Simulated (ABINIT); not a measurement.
# Ca2Pb (Fm-3m): a self-consistent loop beyond G0W0, cycle by cycle, part 2 of 2

Wanted: G0W0 and self-consistent gaps of Ca2Pb (Fm-3m), with the cost of the cycles.

ABINIT 10.8.3; LDA and many-body steps on it, plane waves. Known limits of the many-body steps: not at the basis limit; exchange with frozen shells missing; mesh may overstate the screening; no spin-orbit coupling; coarse k mesh.

So far. Step 5 (evGW0, cycle 1): Against G0W0 in ABINIT (2×2×2 mesh, 89 bands, screening to 106.1 eV, Godby-Needs plasmon pole), the gap moves by +0.147 eV. This first cycle still uses the starting levels; it takes the full correction, at all points of the mesh, and its linearised value is 1.210 eV. Step 6 (evGW0, cycle 2): Against the cycle before, the gap moves by −0.061 eV.

## (7) evGW0, cycle 3

Level of this step: evGW0 on LDA, plane waves, norm-conserving pseudopotentials (ABINIT).

run.abi reads:

```
acell 3*1.0 Angstrom
rprim 
  0.000000000000 3.801573480000 3.801573480000
  3.801573480000 0.000000000000 3.801573480000
  3.801573480000 3.801573480000 0.000000000000
ntypat 2
znucl 20 82
natom 3
typat 1 1 2
xred 
  0.750000000000 0.750000000000 0.750000000000
  0.250000000000 0.250000000000 0.250000000000
  0.000000000000 0.000000000000 0.000000000000
pp_dirpath "pseudos"
pseudos "Ca.upf, Pb.upf"
ecut 30
ngkpt 2 2 2
nshiftk 1
shiftk 0 0 0
kptopt 1
chksymbreak 0
istwfk *1
occopt 1
irdwfk 1
optdriver 4
nband 89
gwcalctyp 10
ecutsigx 30
symsigma 1
nkptgw 3
kptgw 
  0.0000000000 0.0000000000 0.0000000000
  0.5000000000 0.0000000000 0.0000000000
  0.5000000000 0.5000000000 0.0000000000
bdgw 
  14 26
  14 26
  14 26
ecuteps 3.9
irdscr 1
ppmodel 1
irdqps 1
indata_prefix "in"
outdata_prefix "out"
tmpdata_prefix "tmp"
```

On the command line:

```bash
OMP_NUM_THREADS=1 mpirun -n 4 abinit run.abi > log
```

Numbers of over 12 decimals in the logs are rounded to 6 here.

The log of the run:

```text
.Version 10.8.3 of ABINIT. v10.8.2 released Aug 2026.

 Symmetries : space group Fm -3 m (#225); Bravais cF (face-center cubic)
[... echo of the input left out ...]
== DATASET  1 ==================================================================
-   mpi_nproc: 4, omp_nthreads: 1 (-1 if OMP is not activated)

--- !DatasetInfo
iteration_state: {dtset: 1, }
dimensions: {natom: 3, nkpt: 3, mband: 89, nsppol: 1, nspinor: 1, nspden: 1, mpw: 5817, }
cutoff_energies: {ecut:  30.0, pawecutdg:  -1.0, }
[...]
Convergence of QP corrections
 >>>>> For spin  1 <<<<<
.  kptgw no:  1; Maximum DeltaE = (   0.000   0.000) for band index:  1
.  kptgw no:  2; Maximum DeltaE = (  -0.039   0.210) for band index:  1
.  kptgw no:  3; Maximum DeltaE = (   0.018  -0.001) for band index: 13

== END DATASET(S) ==============================================================
================================================================================

 -outvars: echo values of variables after computation  --------
           etotal      0.0000000000E+00
            nband          89
             nkpt           3
          spgroup         225
 [... the other variables as echoed above ...]

 Calculation completed.
```

It took 32 s on 4 MPI ranks of Arm Neoverse N1, shared host; peak memory 1.1 GiB; 2.1 min of CPU time.

This step gave:

```
quasiparticle gap on the points computed              : 1.300 eV
gap of the density functional on the mesh             : 0.6721 eV
k of the valence top                                  : 0.5, 0, 0
k of the conduction bottom                            : 0.5, 0.5, 0
least direct quasiparticle gap on the computed points : 1.492 eV
```

Against the cycle before, the gap moves by +0.004 eV.

## (8) Screening, 2×2×2 mesh, 89 bands, screening to 106.1 eV

This step: RPA screening on LDA, plane waves, norm-conserving pseudopotentials.

Changes to run.abi since step 7:

```diff
@@ -24,20 +24,13 @@
 irdwfk 1
-optdriver 4
+optdriver 3
 nband 89
+ecuteps 3.9
+inclvkb 2
+awtr 1
+symchi 1
 gwcalctyp 10
-ecutsigx 30
-symsigma 1
-nkptgw 3
-kptgw 
-  0.0000000000 0.0000000000 0.0000000000
-  0.5000000000 0.0000000000 0.0000000000
-  0.5000000000 0.5000000000 0.0000000000
-bdgw 
-  14 26
-  14 26
-  14 26
-ecuteps 3.9
-irdscr 1
-ppmodel 1
-irdqps 1
+mbpt_sciss 0.683 eV
+nqptdm 1
+qptdm 
+  0 0 0
 indata_prefix "in"
```

The log of the run:

```text
.Version 10.8.3 of ABINIT. v10.8.2 released Aug 2026.

 Symmetries : space group Fm -3 m (#225); Bravais cF (face-center cubic)
[... echo of the input left out ...]
== DATASET  1 ==================================================================
-   mpi_nproc: 4, omp_nthreads: 1 (-1 if OMP is not activated)

--- !DatasetInfo
iteration_state: {dtset: 1, }
dimensions: {natom: 3, nkpt: 3, mband: 89, nsppol: 1, nspinor: 1, nspden: 1, mpw: 5817, }
cutoff_energies: {ecut:  30.0, pawecutdg:  -1.0, }
electrons: {nelect:   3.40000000E+01, charge:   0.00000000E+00, occopt:   1.00000000E+00, tsmear:   1.00000000E-02, }

 SCREENING: Calculation of the susceptibility and dielectric matrices

 Based on a program developped by R.W. Godby, V. Olevano, G. Onida, and L. Reining.
 Incorporated in ABINIT by V. Olevano, G.-M. Rignanese, and M. Torrent.
.Using double precision arithmetic ; gwpc =  8

[... cell and pseudopotentials left out ...]
--------------------------------------------------------------------------------

 ==== K-mesh for the wavefunctions ====
 Number of points in the irreducible wedge :     3
[... list of points left out ...]
 Together with 48 symmetry operations and time-reversal symmetry
 yields     8 points in the full Brillouin Zone.

 ==== Q-mesh for the screening function ====
 Number of points in the irreducible wedge :     3
[... list of points left out ...]
 Together with 48 symmetry operations and time-reversal symmetry
 yields     8 points in the full Brillouin Zone.

 setmesh: FFT mesh size selected  =    36x   36x   36
          total number of points  =        46656

 vcoul_init : cutoff-mode = AUXILIARY_FUNCTION
 q-points for optical limit:   1
     1)      0.000010    0.000020    0.000030

 Dielectric matrix will be calculated only for some
 selected q points provided by the user through the input variables
 nqptdm and qptdm

- screening: taking advantage of time-reversal symmetry
- Maximum band index for partially occupied states nbvw = 17
- Remaining bands to be divided among processors   nbcw = 72
- Number of bands treated by each node ~18

 rdqps: reading QP wavefunctions of the previous step
        looking for file in_QPS
 file not found, 1st iteration initialized with KS eigenelements

 screening : performing a first self-consistency
 update of the energies in W by a scissor operator
 applying a scissor operator of [eV] :   0.683

 Number of electrons calculated from density =   34.0000; Expected =   34.0000
 average of density, n =  0.045852
 r_s =    1.7332
 omega_plasma =   20.6555 [eV]

 calculating chi0 at frequencies [eV] :
  1    0.000000E+00    0.000000E+00
  2    0.000000E+00    2.065555E+01

--------------------------------------------------------------------------------
  q-point number  1        q = ( 0.000000, 0.000000, 0.000000) [r.l.u.]
--------------------------------------------------------------------------------
[... chi0 elements left out ...]
 For q-point:  0.000010 0.000020 0.000030
  dielectric constant =  40.0995
  dielectric constant without local fields =  48.5997

  Average fulfillment of the sum rule on Im[epsilon] for q-point    1 :     58.85  [%]
[... wings left out ...]
== END DATASET(S) ==============================================================
================================================================================

 -outvars: echo values of variables after computation  --------
           etotal      0.0000000000E+00
            nband          89
             nkpt           3
          spgroup         225
 [... the other variables as echoed above ...]

 Calculation completed.
```

It took 9.3 s on 4 MPI ranks; peak memory 0.76 GiB.

This step gave:

| Quantity | Value |
| --- | --- |
| ε∞ with local fields, on this mesh, along the program's q direction | 40.10 |
| the same without local fields | 48.60 |
| plasma frequency | 20.66 eV |
| plane waves in the screening matrix | 283 |

This screening uses the functional's bands under a rigid shift, the mean opening of the cycle before.

## (9) Screening, 2×2×2 mesh, 89 bands, screening to 106.1 eV

This step: RPA screening on LDA from quasiparticle energies, plane waves, norm-conserving pseudopotentials.

Changes to run.abi since step 8:

```diff
@@ -30,7 +30,8 @@
 symchi 1
+irdqps 1
 gwcalctyp 10
-mbpt_sciss 0.683 eV
-nqptdm 1
+nqptdm 2
 qptdm 
-  0 0 0
+  0.5000000000 0.0000000000 0.0000000000
+  0.5000000000 0.5000000000 0.0000000000
 indata_prefix "in"
```

mrgscr.stdin reads:

```
2
merged
q0_SCR
out_SCR
1
```

On the command line:

```bash
OMP_NUM_THREADS=1 mpirun -n 4 abinit run.abi > log; mrgscr < mrgscr.stdin
```

The log of the run:

```text
.Version 10.8.3 of ABINIT. v10.8.2 released Aug 2026.

 Symmetries : space group Fm -3 m (#225); Bravais cF (face-center cubic)
[... echo of the input left out ...]
== DATASET  1 ==================================================================
-   mpi_nproc: 4, omp_nthreads: 1 (-1 if OMP is not activated)

--- !DatasetInfo
iteration_state: {dtset: 1, }
dimensions: {natom: 3, nkpt: 3, mband: 89, nsppol: 1, nspinor: 1, nspden: 1, mpw: 5817, }
cutoff_energies: {ecut:  30.0, pawecutdg:  -1.0, }
[...]
q-point number  2        q = ( 0.500000, 0.500000, 0.000000) [r.l.u.]
--------------------------------------------------------------------------------
[... chi0 elements left out ...]
  Average fulfillment of the sum rule on Im[epsilon] for q-point    3 :     66.81  [%]

== END DATASET(S) ==============================================================
================================================================================

 -outvars: echo values of variables after computation  --------
           etotal      0.0000000000E+00
            nband          89
             nkpt           3
          spgroup         225
 [... the other variables as echoed above ...]

 Calculation completed.
```

Wall time 7.9 s (4 MPI ranks); peak memory 0.69 GiB.

Numbers from this step:

```yaml
plasma_frequency: 20.66 eV
plane_waves_in_the_screening_matrix: 283
```

This screening reads the quasiparticle levels of the cycle before.

## (10) evGW, cycle 1

This step: evGW on LDA, plane waves, norm-conserving pseudopotentials.

Changes to run.abi since step 9:

```diff
@@ -24,14 +24,20 @@
 irdwfk 1
-optdriver 3
+optdriver 4
 nband 89
-ecuteps 3.9
-inclvkb 2
-awtr 1
-symchi 1
-irdqps 1
 gwcalctyp 10
-nqptdm 2
-qptdm 
+ecutsigx 30
+symsigma 1
+nkptgw 3
+kptgw 
+  0.0000000000 0.0000000000 0.0000000000
   0.5000000000 0.0000000000 0.0000000000
   0.5000000000 0.5000000000 0.0000000000
+bdgw 
+  14 26
+  14 26
+  14 26
+ecuteps 3.9
+irdscr 1
+ppmodel 1
+irdqps 1
 indata_prefix "in"
```

On the command line:

```bash
OMP_NUM_THREADS=1 mpirun -n 4 abinit run.abi > log
```

The log of the run:

```text
.Version 10.8.3 of ABINIT. v10.8.2 released Aug 2026.

 Symmetries : space group Fm -3 m (#225); Bravais cF (face-center cubic)
[... echo of the input left out ...]
== DATASET  1 ==================================================================
-   mpi_nproc: 4, omp_nthreads: 1 (-1 if OMP is not activated)

--- !DatasetInfo
iteration_state: {dtset: 1, }
dimensions: {natom: 3, nkpt: 3, mband: 89, nsppol: 1, nspinor: 1, nspden: 1, mpw: 5817, }
cutoff_energies: {ecut:  30.0, pawecutdg:  -1.0, }
[...]
Convergence of QP corrections
 >>>>> For spin  1 <<<<<
.  kptgw no:  1; Maximum DeltaE = (   0.000   0.000) for band index: 11
.  kptgw no:  2; Maximum DeltaE = (   0.183   0.002) for band index: 13
.  kptgw no:  3; Maximum DeltaE = (   0.228  -0.000) for band index: 13

== END DATASET(S) ==============================================================
================================================================================

 -outvars: echo values of variables after computation  --------
           etotal      0.0000000000E+00
            nband          89
             nkpt           3
          spgroup         225
 [... the other variables as echoed above ...]

 Calculation completed.
```

The job ended after 32 s (4 MPI ranks; peak memory 1.1 GiB; 2.1 min of CPU time).

This step gave:

| Property | Result |
| --- | --- |
| quasiparticle gap on the points computed | 1.395 eV |
| gap of the density functional on the mesh | 0.6721 eV |
| k of the valence top | 0.5, 0, 0 |
| k of the conduction bottom | 0.5, 0.5, 0 |
| least direct quasiparticle gap on the computed points | 1.563 eV |

Against G0W0 in ABINIT (2×2×2 mesh, 89 bands, screening to 106.1 eV, Godby-Needs plasmon pole), the gap moves by +0.185 eV.

## (11) Screening, 2×2×2 mesh, 89 bands, screening to 106.1 eV

This step: RPA screening on LDA, plane waves, norm-conserving pseudopotentials.

Changes to run.abi since step 10:

```diff
@@ -24,20 +24,13 @@
 irdwfk 1
-optdriver 4
+optdriver 3
 nband 89
+ecuteps 3.9
+inclvkb 2
+awtr 1
+symchi 1
 gwcalctyp 10
-ecutsigx 30
-symsigma 1
-nkptgw 3
-kptgw 
-  0.0000000000 0.0000000000 0.0000000000
-  0.5000000000 0.0000000000 0.0000000000
-  0.5000000000 0.5000000000 0.0000000000
-bdgw 
-  14 26
-  14 26
-  14 26
-ecuteps 3.9
-irdscr 1
-ppmodel 1
-irdqps 1
+mbpt_sciss 0.781 eV
+nqptdm 1
+qptdm 
+  0 0 0
 indata_prefix "in"
```

The log of the run:

```text
.Version 10.8.3 of ABINIT. v10.8.2 released Aug 2026.

 Symmetries : space group Fm -3 m (#225); Bravais cF (face-center cubic)
[... echo of the input left out ...]
== DATASET  1 ==================================================================
-   mpi_nproc: 4, omp_nthreads: 1 (-1 if OMP is not activated)

--- !DatasetInfo
iteration_state: {dtset: 1, }
dimensions: {natom: 3, nkpt: 3, mband: 89, nsppol: 1, nspinor: 1, nspden: 1, mpw: 5817, }
cutoff_energies: {ecut:  30.0, pawecutdg:  -1.0, }
[...]
[... chi0 elements left out ...]
 For q-point:  0.000010 0.000020 0.000030
  dielectric constant =  38.4020
  dielectric constant without local fields =  46.2614

  Average fulfillment of the sum rule on Im[epsilon] for q-point    1 :     59.07  [%]
[... wings left out ...]
== END DATASET(S) ==============================================================
================================================================================

 -outvars: echo values of variables after computation  --------
           etotal      0.0000000000E+00
            nband          89
             nkpt           3
          spgroup         225
 [... the other variables as echoed above ...]

 Calculation completed.
```

It took 9.3 s on 4 MPI ranks; peak memory 0.76 GiB.

This step gave:

```yaml
eps_infinity_with_local_fields_on_this_mesh_along_the_program_s_q_direction: 38.40
the_same_without_local_fields: 46.26
plasma_frequency: 20.66 eV
plane_waves_in_the_screening_matrix: 283
```

This screening uses the functional's bands under a rigid shift, the mean opening of the cycle before.

## (12) Screening, 2×2×2 mesh, 89 bands, screening to 106.1 eV

This step: RPA screening on LDA from quasiparticle energies, plane waves, norm-conserving pseudopotentials.

Changes to run.abi since step 11:

```diff
@@ -30,7 +30,8 @@
 symchi 1
+irdqps 1
 gwcalctyp 10
-mbpt_sciss 0.781 eV
-nqptdm 1
+nqptdm 2
 qptdm 
-  0 0 0
+  0.5000000000 0.0000000000 0.0000000000
+  0.5000000000 0.5000000000 0.0000000000
 indata_prefix "in"
```

mrgscr.stdin is that of step 9.

On the command line:

```bash
OMP_NUM_THREADS=1 mpirun -n 4 abinit run.abi > log; mrgscr < mrgscr.stdin
```

The log of the run:

```text
.Version 10.8.3 of ABINIT. v10.8.2 released Aug 2026.

 Symmetries : space group Fm -3 m (#225); Bravais cF (face-center cubic)
[... echo of the input left out ...]
== DATASET  1 ==================================================================
-   mpi_nproc: 4, omp_nthreads: 1 (-1 if OMP is not activated)

--- !DatasetInfo
iteration_state: {dtset: 1, }
dimensions: {natom: 3, nkpt: 3, mband: 89, nsppol: 1, nspinor: 1, nspden: 1, mpw: 5817, }
cutoff_energies: {ecut:  30.0, pawecutdg:  -1.0, }
[...]
q-point number  2        q = ( 0.500000, 0.500000, 0.000000) [r.l.u.]
--------------------------------------------------------------------------------
[... chi0 elements left out ...]
  Average fulfillment of the sum rule on Im[epsilon] for q-point    3 :     67.09  [%]

== END DATASET(S) ==============================================================
================================================================================

 -outvars: echo values of variables after computation  --------
           etotal      0.0000000000E+00
            nband          89
             nkpt           3
          spgroup         225
 [... the other variables as echoed above ...]

 Calculation completed.
```

The job ended after 7.8 s (4 MPI ranks; peak memory 0.69 GiB).

Numbers from this step:

```
plasma frequency                    : 20.66 eV
plane waves in the screening matrix : 283
```

This screening reads the quasiparticle levels of the cycle before.

## (13) evGW, cycle 2

This step: evGW on LDA, plane waves, norm-conserving pseudopotentials.

Changes to run.abi since step 12:

```diff
@@ -24,14 +24,20 @@
 irdwfk 1
-optdriver 3
+optdriver 4
 nband 89
-ecuteps 3.9
-inclvkb 2
-awtr 1
-symchi 1
-irdqps 1
 gwcalctyp 10
-nqptdm 2
-qptdm 
+ecutsigx 30
+symsigma 1
+nkptgw 3
+kptgw 
+  0.0000000000 0.0000000000 0.0000000000
   0.5000000000 0.0000000000 0.0000000000
   0.5000000000 0.5000000000 0.0000000000
+bdgw 
+  14 26
+  14 26
+  14 26
+ecuteps 3.9
+irdscr 1
+ppmodel 1
+irdqps 1
 indata_prefix "in"
```

On the command line:

```bash
OMP_NUM_THREADS=1 mpirun -n 4 abinit run.abi > log
```

The log of the run:

```text
.Version 10.8.3 of ABINIT. v10.8.2 released Aug 2026.

 Symmetries : space group Fm -3 m (#225); Bravais cF (face-center cubic)
[... echo of the input left out ...]
== DATASET  1 ==================================================================
-   mpi_nproc: 4, omp_nthreads: 1 (-1 if OMP is not activated)

--- !DatasetInfo
iteration_state: {dtset: 1, }
dimensions: {natom: 3, nkpt: 3, mband: 89, nsppol: 1, nspinor: 1, nspden: 1, mpw: 5817, }
cutoff_energies: {ecut:  30.0, pawecutdg:  -1.0, }
[...]
Convergence of QP corrections
 >>>>> For spin  1 <<<<<
.  kptgw no:  1; Maximum DeltaE = (   0.000   0.000) for band index:  1
.  kptgw no:  2; Maximum DeltaE = (  -0.002   0.003) for band index: 13
.  kptgw no:  3; Maximum DeltaE = (  -0.010   0.000) for band index: 13

== END DATASET(S) ==============================================================
================================================================================

 -outvars: echo values of variables after computation  --------
           etotal      0.0000000000E+00
            nband          89
             nkpt           3
          spgroup         225
 [... the other variables as echoed above ...]

 Calculation completed.
```

Elapsed: 32 s, on 4 MPI ranks; peak memory 1.1 GiB.

This step gave:

```yaml
quasiparticle_gap_on_the_points_computed: 1.398 eV
gap_of_the_density_functional_on_the_mesh: 0.6721 eV
k_of_the_valence_top: 0.5, 0, 0
k_of_the_conduction_bottom: 0.5, 0.5, 0
least_direct_quasiparticle_gap_on_the_computed_points: 1.561 eV
```

Against the cycle before, the gap moves by +0.003 eV.

## (14) The runs together

Times are wall times on 4 MPI ranks of Arm Neoverse N1, shared host, good to a factor of about two. A run's time includes the screening step that it read.

```tsv
run	mesh	bands	screening cutoff (eV)	DFT gap (eV)	gap on the mesh (eV)	direct (eV)	ε∞ used	time
G0W0	2×2×2	89	106.1	0.672	1.210	1.469	59.62	28 s
evGW0, cycle 1	2×2×2	89	106.1	0.672	1.357	1.564	59.62	46 s
evGW0, cycle 2	2×2×2	89	106.1	0.672	1.296	1.476	59.62	46 s
evGW0, cycle 3	2×2×2	89	106.1	0.672	1.300	1.492	59.62	46 s
evGW, cycle 1	2×2×2	89	106.1	0.672	1.395	1.563	40.10	49 s
evGW, cycle 2	2×2×2	89	106.1	0.672	1.398	1.561	38.40	49 s
```

## (15) Results

```
G0W0           : 1.210 eV
evGW0, cycle 1 : 1.357 eV
evGW0, cycle 2 : 1.296 eV
evGW0, cycle 3 : 1.300 eV
evGW, cycle 1  : 1.395 eV
evGW, cycle 2  : 1.398 eV
known limits   : not at the basis limit; exchange with frozen shells missing; mesh may overstate the screening; no spin-orbit coupling; coarse k mesh
```

What this shows: Only the bands that the input lists are updated; the others, empty or deep, keep the functional's energies or take a rigid shift. The evGW loop starts from the last levels of evGW0, so its cycles and time come on top of those. evGW0 ends at 1.30 eV, +0.09 eV from G0W0, after 3 cycles that took 96 s beside the first screening; the last moved the gap by 0.004 eV. evGW ends at 1.40 eV, +0.19 eV from G0W0, after 2 cycles that took 98 s beside the first screening; the last moved the gap by 0.003 eV. The first cycle of evGW0 takes the full correction, without the factor Z, so it overshoots the one-shot value. Bands and cutoff are finite, so the gap is not at the basis limit. The miss can reach some tenths of an eV and take either sign; the mesh is an error of its own. The 2×2×2 mesh is coarse for this cell, which bears on the long-range parts of exchange and screening. Where an edge is built on 6p states of lead, bismuth or thallium, scalar-relativistic gaps usually stand too wide, by a few tenths to over one eV. The norm-conserving file of at least one element keeps a d shell over frozen s and p shells of the same row. Exchange with those shells is missing from the self-energy, an error of 0.3 to 0.9 eV in cases checked, whose sign depends on which edge lies on those atoms. The RPA ε∞ on this mesh reaches over 25; with a narrow direct gap a coarse mesh can overstate it, and the correction is then too small. In the updated screening the q = 0 part is built from Kohn-Sham bands under a rigid shift, the other q from the quasiparticle levels. The many-body steps are scalar-relativistic: spin-orbit coupling is not in them.

[Paths, hosts, dates, memory and timing lines, banners, echoed tables and standing remarks are left out of the program output.]

[Logs are printed without paths, hosts, clocks, repeated set-up lines and the standing remarks that a program may print on its own settings, such as how far it seeks lower states.]

[Runs of the session that timed out or met a known fault of the program may be left out.]

[Hosts, paths, dates, database ids (printed as entryN), source tags and the programs' standing remarks are cut or masked in the printed files.]

[G0W0 gaps are taken among the corrected bands and points alone; a level outside them can change the order at an edge.]

[Where the unnamed code stands beside ABINIT at settings called matched, ABINIT's density can come from a denser mesh and the files from another edition; pairs whose starting gaps differed by over 0.03 eV were left out, so agreement reads better than it is.]
